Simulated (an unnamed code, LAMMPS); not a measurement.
# Settings and their price: glassy 74P2O5-13Na2O-13CaO (mol %) (134 atoms)

Density of this cell: 2.45 g/cm³. The cell holds 134 atoms: 34 P, 6 Na, 3 Ca and 91 O. Its edges and angles: a = 12.338 Å, b = 12.338 Å, c = 12.338 Å, α = 90.0°, β = 90.0°, γ = 90.0°. 134 atoms (34 P, 6 Na, 3 Ca, 91 O) placed at random at 2.45 g/cm³, melted at 4000 K for 10 ps at fixed volume with the Morse and Coulomb pair potential with partial charges (Pedone, Malavasi, Menziani, Cormack and Segre, J. Phys. Chem. B 110, 11780 (2006)). Quenched from 4000 K to 300 K at 500 K/ps and fixed volume, held 10 ps at zero pressure.

Geometry: as built.

Reference run: Kohn-Sham DFT, PBE, PAW (set soft_2), plane waves (unnamed code), cutoff 420 eV, Γ point, gaussian smearing of 0.05 eV.

| Item | Value |
| --- | --- |
| r.m.s. force component | 1.75 eV/Å |
| pressure | 2.071 GPa |
| gap (highest filled to lowest empty level) | 0.3025 eV |
| SCF cycles | 12 |
| time | 4 min on 8 threads of Arm Neoverse N1, shared host |

Q: Estimate how much each variant changes the results, and its time and memory.
- accuracy high
- dispersion D3(BJ)
- functional HSE06
- charge -1 (smearing 0.025 eV, spin polarised)
- functional r2SCAN (500 eV)
- cutoff 600 eV

Differences are against the plane-wave reference (Kohn-Sham DFT, PBE, PAW (set soft_2), plane waves), whose r.m.s. force component is 1.75 eV/Å. Energies are set beside the reference only for runs with its functional, potentials and electron count. The program adds a Pulay correction for the finite basis to its stress, so pressure follows the cutoff otherwise than in a code without one. Times are for 8 threads of Arm Neoverse N1, shared host. The reference's time includes ELF and grids, which some other runs skip.

| run | Δ force, r.m.s. (meV/Å) | share of r.m.s. force (%) | Δ energy (meV/atom) | Δ pressure (GPa) | Δ gap (eV) | cycles | time | host memory (GiB) |
| --- | --- | --- | --- | --- | --- | --- | --- | --- |
| reference | - | - | - | - | - | 12 | 4 min | 2.9 |
| accuracy high | 0.007 | 4.0e-4 | 0 | 0 | 0 | 14 | 3.9 min | 3.0 |
| dispersion D3(BJ) | 12.3 | 0.702 | - | -1.65 | 0 | 12 | 3.1 min | 2.9 |
| functional HSE06 | 348 | 19.9 | - | -5.95 | 1.43 | 24 | 21 min | 7.6 |
| charge -1 (smearing 0.025 eV, spin polarised) | 210 | 12.0 | - | - | - | 21 | 2.6 min | 5.0 |
| functional r2SCAN (500 eV) | 248 | 14.2 | - | -5.35 | 0.395 | 11 | 98 s | 5.4 |
| cutoff 600 eV | 0.997 | 0.057 | -4.12 | 0.0162 | 4.0e-4 | 12 | 81 s | 4.5 |

Among the changes of functional, dispersion, potentials or spin set against this reference, functional HSE06 moves the forces most, by 348 meV/Å r.m.s. (20 %). Among numerical settings the force difference runs from 0.007 meV/Å (accuracy high) to 1.00 meV/Å (cutoff 600 eV). The gap changes by +1.43 eV with HSE06. 

[Hosts, paths, dates, database ids (printed as entryN), source tags and the programs' standing remarks are cut or masked in the printed files.]
